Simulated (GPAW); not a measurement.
# SrGe2N2 (model structure): what the settings do to the optical spectrum

Settings are changed, step by step, from a base run on SrGe2N2 (model structure). The structure is a model built here, which may or may not match a known phase. The cell given below was relaxed beforehand with the unnamed code.

Program: GPAW 26.7.0. Level of theory: DFT, revPBE, plane-wave PAW (GPAW data sets), scalar-relativistic, RPA, optical limit. Results are calculated unless marked as measured.

## Step 1: Starting point

The cell holds 5 atoms: 1 Sr, 2 Ge and 2 N. Its edges and angles: a = 3.313 Å, b = 3.313 Å, c = 21.807 Å, α = 90.0°, β = 90.0°, γ = 120.0°. All Pb replaced by Ge in a single layer of SrPb2N2. Vacuum lies along c.

Coordinates:

```xyz
5
Lattice="3.3134 0.0000 0.0000 -1.6567 2.8695 0.0000 0.0000 0.0000 21.8074" Properties=species:S:1:pos:R:3
Sr    1.6567    0.9565   10.9037
Ge    1.6567    2.8695    8.0637
Ge    0.0000    1.9130   13.7436
N     1.6567    2.8695   12.6555
N     0.0000    1.9130    9.1519
```

## Step 2: Bands for the response

The response needs many more empty bands than the density does.

This step: DFT, revPBE, plane-wave PAW (GPAW data sets), scalar-relativistic, bands at fixed density (GPAW 26.7.0).

nscf.py reads:

```python
from ase.dft.bandgap import bandgap
from gpaw import GPAW, FermiDirac

calc = GPAW('gs.gpw').fixed_density(kpts={'size': (14, 14, 1), 'gamma': True}, nbands=49, convergence={'bands': 43},
                                    occupations=FermiDirac(0.001), txt='nscf.txt')
print('gap (eV)', bandgap(calc, output=None)[0])
print('direct gap (eV)', bandgap(calc, direct=True, output=None)[0])
calc.write('full.gpw', mode='all')
```

Run with:

```sh
$ OMP_NUM_THREADS=1 python nscf.py
```

Numbers of over 12 decimals in the logs are rounded to 6 here.

Output:

```text
Diagonalizing LCAO Hamiltonian
Converting LCAO to pw mode
convergence criteria:
- Maximum integral of absolute [eigenst]ate change: 4e-08 eV^2 / valence electron
maximum number of iterations: 150

SCF iterations
|iter     |      energy | eigst |  dens |
|iter:   1||             | +3.19 |       |
|iter:   2||             | +1.84 |       |
|iter:   3||             | +0.85 |       |
[...]
|iter:  11||             | -6.15 |       |
|iter:  12||             | -6.82 |       |
|iter:  13||             | -7.42c|       |
SCF steps: 13
  __  _  _
 | _ |_)|_||  |
 |__||  | ||/\| - 26.7.0

Versions:
  Python: 3.12.14
  ASE:    3.29.0
  Numpy:  2.5.5
  Scipy:  1.18.1
  Libxc:  7.0.0

Input parameters:
  mode=PW(ecut=400.0),
  convergence={'bands': 43},
  gpts=array([ 16,  16, 105]),
  kpts=MonkhorstPack(size=(14, 14, 1), gamma=True),
  maxiter=150,
  nbands=49,
  occupations=Occupations(name='fermi-dirac', width=0.001, fixmagmom=False),
  parallel={},
  xc=XC(name='revPBE')

--- standard output ---
gap (eV) 1.570079
direct gap (eV) 1.695220
```

Run time: 5.5 min. Hardware: 1 thread of Arm Neoverse V2, shared host; peak memory 0.58 GiB.

Read-outs, printed or worked out from the files:

- gap on the k-mesh: 1.570 eV
- direct gap on the mesh: 1.695 eV

## Step 3: Dielectric function, RPA

Transitions between filled and empty bands, summed over the zone, give the optical response, so mesh, band count and broadening shape it.

The induced potential is part of this response.

This step: DFT, revPBE, plane-wave PAW (GPAW data sets), scalar-relativistic, RPA, optical limit (GPAW 26.7.0).

df.py reads:

```python
from gpaw.response.df import DielectricFunction

df = DielectricFunction('full.gpw', frequencies={'type': 'nonlinear', 'domega0': 0.03, 'omega2': 8},
                        ecut=50,
                        eta=0.2,
                        nbands=43,
                        truncation='2D',
                        txt='df.txt')
for direction in ['x', 'z']:
    df.get_polarizability(xc='RPA', direction=direction, filename=f'df_{direction}.csv')
```

Run with:

```sh
$ OMP_NUM_THREADS=1 python df.py
```

Output:

```text
Using integrator: PointIntegrator
NonLinearFrequencyDescriptor(from 0.000 to 51.018 eV, 468 points)
Nonperiodic BCs:  [False False  True]
Using integrator: PointIntegrator
NonLinearFrequencyDescriptor(from 0.000 to 51.018 eV, 468 points)
Nonperiodic BCs:  [False False  True]

Calculating chi0 body with:
    Ground state adapter containing:
    Number of spins: 1
    Number of kpoints: 196
    Number of irreducible kpoints: 100
    Number of completely occupied states: 14
    Number of partially occupied states: 14

    Linear response parametrization:
    q_c: [0.0, 0.0, 0.0]
[...]
Calculating chi0 optical extensions with:
    Ground state adapter containing:
    Number of spins: 1
    Number of kpoints: 196
    Number of irreducible kpoints: 100
    Number of completely occupied states: 14
    Number of partially occupied states: 14

    Linear response parametrization:
    Number of frequency points: 468
    Planewave cutoff: 50.0
    Number of bands: 43
    Number of planewaves: 151
    Broadening (eta): 0.2
Integrating chi0 head and wings.

Symmetries of q_c:
    Direct symmetries (Uq -> q): 1
    Indirect symmetries (TUq -> q): 1
In total 2 allowed symmetries.

100 groups of equivalent kpoints. 48.979592% reduction.

Integral kind: spectral function wings
```

Elapsed: 45 s, on 1 thread; peak memory 0.79 GiB.

Numbers from this step:

```
static polarisability along x : 5.400 Å
```

Sum at mesh points, not converged in k; values under the direct gap are tails of Lorentzian lines. Table of absorbance of the free sheet, E ∥ x by photon energy; read off at these points:

```tsv
photon energy (eV)	absorbance of the free sheet, E ∥ x (%)
0.000	0
0.250	0.00450
0.500	0.0185
0.750	0.0435
1.000	0.0831
1.250	0.143
1.500	0.238
1.750	0.402
2.000	0.693
2.250	1.19
2.500	2.15
2.750	4.64
3.000	7.69
3.250	10.9
3.500	14.0
3.750	18.3
3.893	19.5
4.000	18.9
4.250	17.1
4.500	18.0
4.750	20.2
4.887	21.0
5.000	20.5
5.250	18.2
5.500	18.7
5.750	19.5
6.000	18.1
6.250	16.3
6.500	19.0
6.602	19.6
6.750	18.4
7.000	16.8
7.250	15.9
7.500	14.1
7.750	12.9
8.000	11.6
8.250	11.0
8.500	10.2
8.750	9.38
9.000	9.06
9.250	9.78
9.500	10.1
9.750	9.38
10.000	8.69
10.250	7.83
10.500	7.27
10.750	5.98
11.000	5.52
```

The most distinct maxima of the absorbance of the free sheet, E ∥ x lie at 3.89, 4.89 and 6.60 eV, the highest at 4.89 eV. 

## Step 4: Local-field cutoff, 130 eV

The size of the dielectric matrix is changed.

df.py reads:

```python
from gpaw.response.df import DielectricFunction

df = DielectricFunction('full.gpw', frequencies={'type': 'nonlinear', 'domega0': 0.03, 'omega2': 8},
                        ecut=130,
                        eta=0.2,
                        nbands=43,
                        truncation='2D',
                        txt='df.txt')
for direction in ['z']:
    df.get_polarizability(xc='RPA', direction=direction, filename=f'df_{direction}.csv')
```

Run with:

```sh
$ OMP_NUM_THREADS=1 python df.py
```

Output:

```text
Using integrator: PointIntegrator
NonLinearFrequencyDescriptor(from 0.000 to 51.018 eV, 468 points)
Nonperiodic BCs:  [False False  True]
Using integrator: PointIntegrator
NonLinearFrequencyDescriptor(from 0.000 to 51.018 eV, 468 points)
Nonperiodic BCs:  [False False  True]

Calculating chi0 body with:
    Ground state adapter containing:
    Number of spins: 1
    Number of kpoints: 196
    Number of irreducible kpoints: 100
    Number of completely occupied states: 14
    Number of partially occupied states: 14

    Linear response parametrization:
    q_c: [0.0, 0.0, 0.0]
[...]
Calculating chi0 optical extensions with:
    Ground state adapter containing:
    Number of spins: 1
    Number of kpoints: 196
    Number of irreducible kpoints: 100
    Number of completely occupied states: 14
    Number of partially occupied states: 14

    Linear response parametrization:
    Number of frequency points: 468
    Planewave cutoff: 130.0
    Number of bands: 43
    Number of planewaves: 671
    Broadening (eta): 0.2
Integrating chi0 head and wings.

Symmetries of q_c:
    Direct symmetries (Uq -> q): 1
    Indirect symmetries (TUq -> q): 1
In total 2 allowed symmetries.

100 groups of equivalent kpoints. 48.979592% reduction.

Integral kind: spectral function wings
```

Wall time 4.4 min (1 thread); peak memory 9.8 GiB.

The runs together. Im polarisability per area against photon energy; read off at these points:

```tsv
photon energy (eV)	base run (Å)	local-field cutoff, 130 eV (Å)
0.0	0	0
0.5	0.00129	0.00126
1.0	0.00303	0.00296
1.5	0.00779	0.00754
2.0	0.0225	0.0215
2.5	0.0223	0.0215
3.0	0.0383	0.0372
3.5	0.0735	0.0715
4.0	0.0810	0.0807
4.5	0.0785	0.0803
5.0	0.0911	0.0912
5.5	0.119	0.118
6.0	0.154	0.153
6.5	0.193	0.192
7.0	0.188	0.187
7.5	0.219	0.217
8.0	0.183	0.184
8.5	0.161	0.163
9.0	0.153	0.156
9.5	0.137	0.140
10.0	0.174	0.174
10.5	0.200	0.199
11.0	0.257	0.257
```

The Im polarisability per area (base run) has a distinct peak at 7.55 eV. 

## Step 5: Scissors of 2 eV

The gap is opened by hand; the transitions move up and the static response falls.

df.py reads:

```python
from gpaw.response.df import DielectricFunction

df = DielectricFunction('full.gpw', frequencies={'type': 'nonlinear', 'domega0': 0.03, 'omega2': 8},
                        ecut=50,
                        eta=0.2,
                        nbands=43,
                        truncation='2D',
                        eshift=2,
                        txt='df.txt')
for direction in ['x']:
    df.get_polarizability(xc='RPA', direction=direction, filename=f'df_{direction}.csv')
```

Run with:

```sh
$ OMP_NUM_THREADS=1 python df.py
```

Output:

```text
Using integrator: PointIntegrator
NonLinearFrequencyDescriptor(from 0.000 to 51.018 eV, 468 points)
Nonperiodic BCs:  [False False  True]
Using integrator: PointIntegrator
NonLinearFrequencyDescriptor(from 0.000 to 51.018 eV, 468 points)
Nonperiodic BCs:  [False False  True]

Calculating chi0 body with:
    Ground state adapter containing:
    Number of spins: 1
    Number of kpoints: 196
    Number of irreducible kpoints: 100
    Number of completely occupied states: 14
    Number of partially occupied states: 14

    Linear response parametrization:
    q_c: [0.0, 0.0, 0.0]
[...]
Calculating chi0 optical extensions with:
    Ground state adapter containing:
    Number of spins: 1
    Number of kpoints: 196
    Number of irreducible kpoints: 100
    Number of completely occupied states: 14
    Number of partially occupied states: 14

    Linear response parametrization:
    Number of frequency points: 468
    Planewave cutoff: 50.0
    Number of bands: 43
    Number of planewaves: 151
    Broadening (eta): 0.2
Integrating chi0 head and wings.

Symmetries of q_c:
    Direct symmetries (Uq -> q): 1
    Indirect symmetries (TUq -> q): 1
In total 2 allowed symmetries.

100 groups of equivalent kpoints. 48.979592% reduction.

Integral kind: spectral function wings
```

The job ended after 43 s (1 thread; peak memory 0.79 GiB).

Read-outs, printed or worked out from the files:

```
static polarisability along x : 3.868 Å
```

The absorbance of the free sheet has structure finer than the step of the table below, so its rows give means over 0.5 eV, whole bins alone (the curve runs from 0 to 11.1 eV). Peaks (eV: height): base run 3.89: 19.5, 4.89: 21.0, 6.60: 19.6; scissors of 2 eV 5.92: 26.6, 6.87: 27.1, 8.58: 24.2.

The runs together. Table of absorbance of the free sheet by photon energy; means over each step:

```tsv
photon energy (eV)	base run (%)	scissors of 2 eV (%)
0.5	0.0203	0.00590
1.0	0.0866	0.0232
1.5	0.249	0.0553
2.0	0.726	0.109
2.5	2.44	0.198
3.0	7.75	0.352
3.5	14.2	0.666
4.0	18.4	1.52
4.5	18.2	4.32
5.0	20.0	12.2
5.5	18.8	20.5
6.0	17.9	25.1
6.5	18.3	24.3
7.0	16.9	25.8
7.5	14.3	23.9
8.0	11.8	22.6
8.5	10.2	22.8
9.0	9.26	21.0
9.5	9.89	17.6
10.0	8.65	14.4
10.5	7.09	12.4
```

The static polarisability goes from 5.40 to 3.87 Å, at about the same cost with the bands' step included (this step alone took 43 s, against 45 s). The two runs hold different numbers of directions, so their times don't compare closely.

## Step 6: Fewer bands

Transitions reach only as high as the empty bands summed, and the bands left out also lower the static response.

df.py, as its differences from that of step 5:

```diff
@@ -5,5 +5,4 @@
                         eta=0.2,
-                        nbands=43,
+                        nbands=23,
                         truncation='2D',
-                        eshift=2,
                         txt='df.txt')
```

Run with:

```sh
$ OMP_NUM_THREADS=1 python df.py
```

Output:

```text
Using integrator: PointIntegrator
NonLinearFrequencyDescriptor(from 0.000 to 42.611 eV, 444 points)
Nonperiodic BCs:  [False False  True]
Using integrator: PointIntegrator
NonLinearFrequencyDescriptor(from 0.000 to 42.611 eV, 444 points)
Nonperiodic BCs:  [False False  True]

Calculating chi0 body with:
    Ground state adapter containing:
    Number of spins: 1
    Number of kpoints: 196
    Number of irreducible kpoints: 100
    Number of completely occupied states: 14
    Number of partially occupied states: 14

    Linear response parametrization:
    q_c: [0.0, 0.0, 0.0]
[...]
Calculating chi0 optical extensions with:
    Ground state adapter containing:
    Number of spins: 1
    Number of kpoints: 196
    Number of irreducible kpoints: 100
    Number of completely occupied states: 14
    Number of partially occupied states: 14

    Linear response parametrization:
    Number of frequency points: 444
    Planewave cutoff: 50.0
    Number of bands: 23
    Number of planewaves: 151
    Broadening (eta): 0.2
Integrating chi0 head and wings.

Symmetries of q_c:
    Direct symmetries (Uq -> q): 1
    Indirect symmetries (TUq -> q): 1
In total 2 allowed symmetries.

100 groups of equivalent kpoints. 48.979592% reduction.

Integral kind: spectral function wings
```

It took 21 s on 1 thread; peak memory 0.76 GiB.

Read-outs, printed or worked out from the files:

```
static polarisability along x : 5.103 Å
```

The runs together. The absorbance of the free sheet by photon energy; read off at these points:

```tsv
photon energy (eV)	base run (%)	fewer bands (%)
0.00	0	0
0.50	0.0185	0.0183
1.00	0.0831	0.0822
1.50	0.238	0.235
2.00	0.693	0.684
2.50	2.15	2.13
3.00	7.69	7.60
3.50	14.0	13.9
3.89	19.5	19.6
4.00	18.9	19.0
4.50	18.0	18.0
4.89	21.0	21.1
5.00	20.5	20.6
5.50	18.7	18.9
6.00	18.1	-
6.50	19.0	-
6.60	19.6	-
7.00	16.8	-
7.50	14.1	-
8.00	11.6	-
8.50	10.2	-
9.00	9.06	-
9.50	10.1	-
10.00	8.69	-
10.50	7.27	-
11.00	5.52	-
```

The static polarisability goes from 5.40 to 5.10 Å, at about the same cost with the bands' step included (this step alone took 21 s, against 45 s). The two runs hold different numbers of directions, so their times don't compare closely.

## Step 7: Coarser mesh, 8×8×1

The spectrum is a sum over the zone, so the mesh is the first thing to converge.

This step: DFT, revPBE, plane-wave PAW (GPAW data sets), scalar-relativistic, bands at fixed density (GPAW 26.7.0).

nscf.py, as its differences from that of step 2:

```diff
@@ -3,3 +3,3 @@
 
-calc = GPAW('gs.gpw').fixed_density(kpts={'size': (14, 14, 1), 'gamma': True}, nbands=49, convergence={'bands': 43},
+calc = GPAW('gs.gpw').fixed_density(kpts={'size': (8, 8, 1), 'gamma': True}, nbands=49, convergence={'bands': 43},
                                     occupations=FermiDirac(0.001), txt='nscf.txt')
```

Run with:

```sh
$ OMP_NUM_THREADS=1 python nscf.py
```

Output:

```text
Diagonalizing LCAO Hamiltonian
Converting LCAO to pw mode
convergence criteria:
- Maximum integral of absolute [eigenst]ate change: 4e-08 eV^2 / valence electron
maximum number of iterations: 150

SCF iterations
|iter     |      energy | eigst |  dens |
|iter:   1||             | +3.19 |       |
|iter:   2||             | +1.84 |       |
|iter:   3||             | +0.85 |       |
[...]
|iter:  12||             | -6.41 |       |
|iter:  13||             | -7.06 |       |
|iter:  14||             | -7.63c|       |
SCF steps: 14
  __  _  _
 | _ |_)|_||  |
 |__||  | ||/\| - 26.7.0

Versions:
  Python: 3.12.14
  ASE:    3.29.0
  Numpy:  2.5.5
  Scipy:  1.18.1
  Libxc:  7.0.0

Input parameters:
  mode=PW(ecut=400.0),
  convergence={'bands': 43},
  gpts=array([ 16,  16, 105]),
  kpts=MonkhorstPack(size=(8, 8, 1), gamma=True),
  maxiter=150,
  nbands=49,
  occupations=Occupations(name='fermi-dirac', width=0.001, fixmagmom=False),
  parallel={},
  xc=XC(name='revPBE')

--- standard output ---
gap (eV) 1.570079
direct gap (eV) 1.695220
```

Run time: 1.9 min. Hardware: 1 thread; peak memory 0.32 GiB.

## Step 8: Dielectric function on the coarser mesh, 8×8×1

This step: DFT, revPBE, plane-wave PAW (GPAW data sets), scalar-relativistic, RPA, optical limit (GPAW 26.7.0).

df.py, as its differences from that of step 6:

```diff
@@ -5,3 +5,3 @@
                         eta=0.2,
-                        nbands=23,
+                        nbands=43,
                         truncation='2D',
```

Run with:

```sh
$ OMP_NUM_THREADS=1 python df.py
```

Output:

```text
Using integrator: PointIntegrator
NonLinearFrequencyDescriptor(from 0.000 to 51.018 eV, 468 points)
Nonperiodic BCs:  [False False  True]
Using integrator: PointIntegrator
NonLinearFrequencyDescriptor(from 0.000 to 51.018 eV, 468 points)
Nonperiodic BCs:  [False False  True]

Calculating chi0 body with:
    Ground state adapter containing:
    Number of spins: 1
    Number of kpoints: 64
    Number of irreducible kpoints: 34
    Number of completely occupied states: 14
    Number of partially occupied states: 14

    Linear response parametrization:
    q_c: [0.0, 0.0, 0.0]
[...]
Calculating chi0 optical extensions with:
    Ground state adapter containing:
    Number of spins: 1
    Number of kpoints: 64
    Number of irreducible kpoints: 34
    Number of completely occupied states: 14
    Number of partially occupied states: 14

    Linear response parametrization:
    Number of frequency points: 468
    Planewave cutoff: 50.0
    Number of bands: 43
    Number of planewaves: 151
    Broadening (eta): 0.2
Integrating chi0 head and wings.

Symmetries of q_c:
    Direct symmetries (Uq -> q): 1
    Indirect symmetries (TUq -> q): 1
In total 2 allowed symmetries.

34 groups of equivalent kpoints. 46.875% reduction.

Integral kind: spectral function wings
```

Wall time 18 s (1 thread); peak memory 0.77 GiB.

Numbers from this step:

```
static polarisability along x : 5.460 Å
```

The sum runs over mesh points 0.27 Å⁻¹ apart with no interpolation, so peaks are partly noise of the mesh and static values carry its error.

The runs together. Table of absorbance of the free sheet by photon energy; read off at these points:

```tsv
photon energy (eV)	base run (%)	dielectric function on the coarser mesh, 8×8×1 (%)
0.000	0	0
0.250	0.00450	0.00463
0.500	0.0185	0.0190
0.750	0.0435	0.0449
1.000	0.0831	0.0860
1.250	0.143	0.149
1.500	0.238	0.251
1.750	0.402	0.444
2.000	0.693	0.735
2.250	1.19	1.15
2.500	2.15	2.45
2.750	4.64	5.26
3.000	7.69	6.80
3.250	10.9	9.61
3.500	14.0	15.8
3.750	18.3	22.0
3.807	19.0	22.5
3.893	19.5	22.0
4.000	18.9	19.1
4.250	17.1	16.3
4.500	18.0	15.5
4.750	20.2	17.1
4.887	21.0	18.0
5.000	20.5	18.6
5.250	18.2	20.7
5.466	18.6	21.1
5.500	18.7	21.0
5.750	19.5	19.1
6.000	18.1	17.9
6.250	16.3	16.5
6.500	19.0	19.2
6.602	19.6	19.6
6.750	18.4	18.7
7.000	16.8	16.5
7.250	15.9	15.6
7.500	14.1	14.5
7.750	12.9	12.5
8.000	11.6	11.3
8.250	11.0	10.7
8.500	10.2	10.3
8.750	9.38	10.1
9.000	9.06	9.51
9.250	9.78	9.34
9.500	10.1	9.63
9.750	9.38	9.35
10.000	8.69	8.64
10.250	7.83	8.07
10.500	7.27	7.56
10.750	5.98	6.10
11.000	5.52	5.03
```

The static polarisability goes from 5.40 to 5.46 Å, in 36 % of the base run's time with the bands' step included (this step alone took 18 s, against 45 s). The two runs hold different numbers of directions, so their times don't compare closely.

## Step 9: The ladder

Missteps, static runs and runs along another axis are left out of this table.

Times include the step that made the bands; memory is that of the last step alone.

Times are for 1 thread of Arm Neoverse V2, shared host. Results by setting:

```tsv
no.	run	static polarisability along x (Å)	time	memory (GiB)
1	dielectric function, RPA	5.400	6.3 min	0.79
2	scissors of 2 eV	3.868	6.2 min	0.79
3	fewer bands	5.103	5.9 min	0.76
4	dielectric function on the coarser mesh, 8×8×1	5.460	2.2 min	0.77
```

## Step 10: Results

```yaml
static_polarisability_along_x: 5.40 Å
```

In words: The static polarisability moves most in “scissors of 2 eV” (-28 %), “fewer bands” (-6 %) and “dielectric function on the coarser mesh, 8×8×1” (+1 %). On the mesh the gap is 1.57 eV and the least direct gap 1.70 eV, so on this mesh the band edges lie at different points. Across the runs of step 9 the static polarisability along x runs from 3.87 Å (scissors of 2 eV) to 5.46 Å (dielectric function on the coarser mesh, 8×8×1), while the wall time spans a factor of 2.8. Excitons and phonon-assisted transitions are missing; revPBE gaps are as a rule too small, which pulls the onset down and the polarisability up. The curves end at 11 eV, about where the summed bands run out. GPAW gives the polarisability directly, with the Coulomb interaction cut off across the sheet. The mesh misses the corner K of the hexagonal zone, so gaps read from it can be too wide where band edges lie there. In the base run the sum runs over mesh points 0.16 Å⁻¹ apart with no interpolation, so peaks are partly noise of the mesh and static values carry its error.

[Machine, clock and banner lines and Python warnings are left out of the logs.]

[Logs are printed without paths, hosts, clocks, repeated set-up lines and the standing remarks that a program may print on its own settings, such as how far it seeks lower states.]

[Hosts, paths, dates, database ids (printed as entryN), source tags and the programs' standing remarks are cut or masked in the printed files.]
